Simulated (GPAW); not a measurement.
Computed results, one entry a study.

```
Na2MoO4 (Fd-3m): the Mo L₃ absorption edge
1.0
     0.00000    4.55444    4.55444
     4.55444    0.00000    4.55444
     4.55444    4.55444    0.00000
Mo Na O
2 4 8
Direct
  0.75000 0.75000 0.75000
  0.50000 0.50000 0.50000
  0.12500 0.62500 0.12500
  0.12500 0.12500 0.62500
  0.62500 0.12500 0.12500
  0.12500 0.12500 0.12500
  0.86229 0.86229 0.41313
  0.38771 0.83687 0.38771
  0.86229 0.86229 0.86229
  0.83687 0.38771 0.38771
  0.86229 0.41313 0.86229
  0.38771 0.38771 0.83687
  0.41313 0.86229 0.86229
  0.38771 0.38771 0.38771
# method: X-ray absorption from dipole matrix elements to empty bands, plane-wave PAW LDA (and 1 further level or step)
# program: GPAW 26.7.0
# settings of one run: absorber element Mo, edge L3, core hole FCH, cutoff 500 eV, 4×4×4 k-mesh, smearing width 0.02 eV, charge keyword 0 e, hole distance 6.441 Å, k mesh spectrum 4×4×4, empty bands 125, core width tabulated 1.78 eV
# cost: 5 runs, 3.4 min in all on 4 MPI ranks of Intel Xeon Platinum 8488C (Sapphire Rapids), shared host (the runs of this entry)
# notes: Only the L₃ part is meant: spin–orbit coupling of the core level isn’t computed and the L₂ copy isn’t added. The script folds with a Gaussian, whereas the core hole’s own line is a Lorentzian, so the onset is too steep and the first peak too high. The holes are only 6.4 Å apart, so the shape is probably not converged with cell size; no larger cell was run here. The mesh is coarse (0.30 Å⁻¹ between points), so small maxima may be mesh ripples. The structure is a published determination, not relaxed.
# absorber and edge: Mo L₃, atom 1 of the ground-state input (counted from 1)
# surroundings: 4 O at 1.77 Å (tetrahedral, site symmetry -43m)
# highest intensity below 24 eV: 1.8 eV above the zero, height 5.53
```

[Logs are printed without paths, hosts, clocks, repeated set-up lines and the standing remarks that a program may print on its own settings, such as how far it seeks lower states.]

[Hosts, paths, dates, database ids (printed as entryN), source tags and the programs' standing remarks are cut or masked in the printed files.]

[Lists of maxima count a maximum above −3 eV only where it reaches 4 % of the highest in the window and stands out from its surroundings by 2 % of it (1.5 % where it reaches 55 %); shoulders and weaker maxima are passed over, and of the rest the first, up to two pre-edge ones and the few strongest are named.]
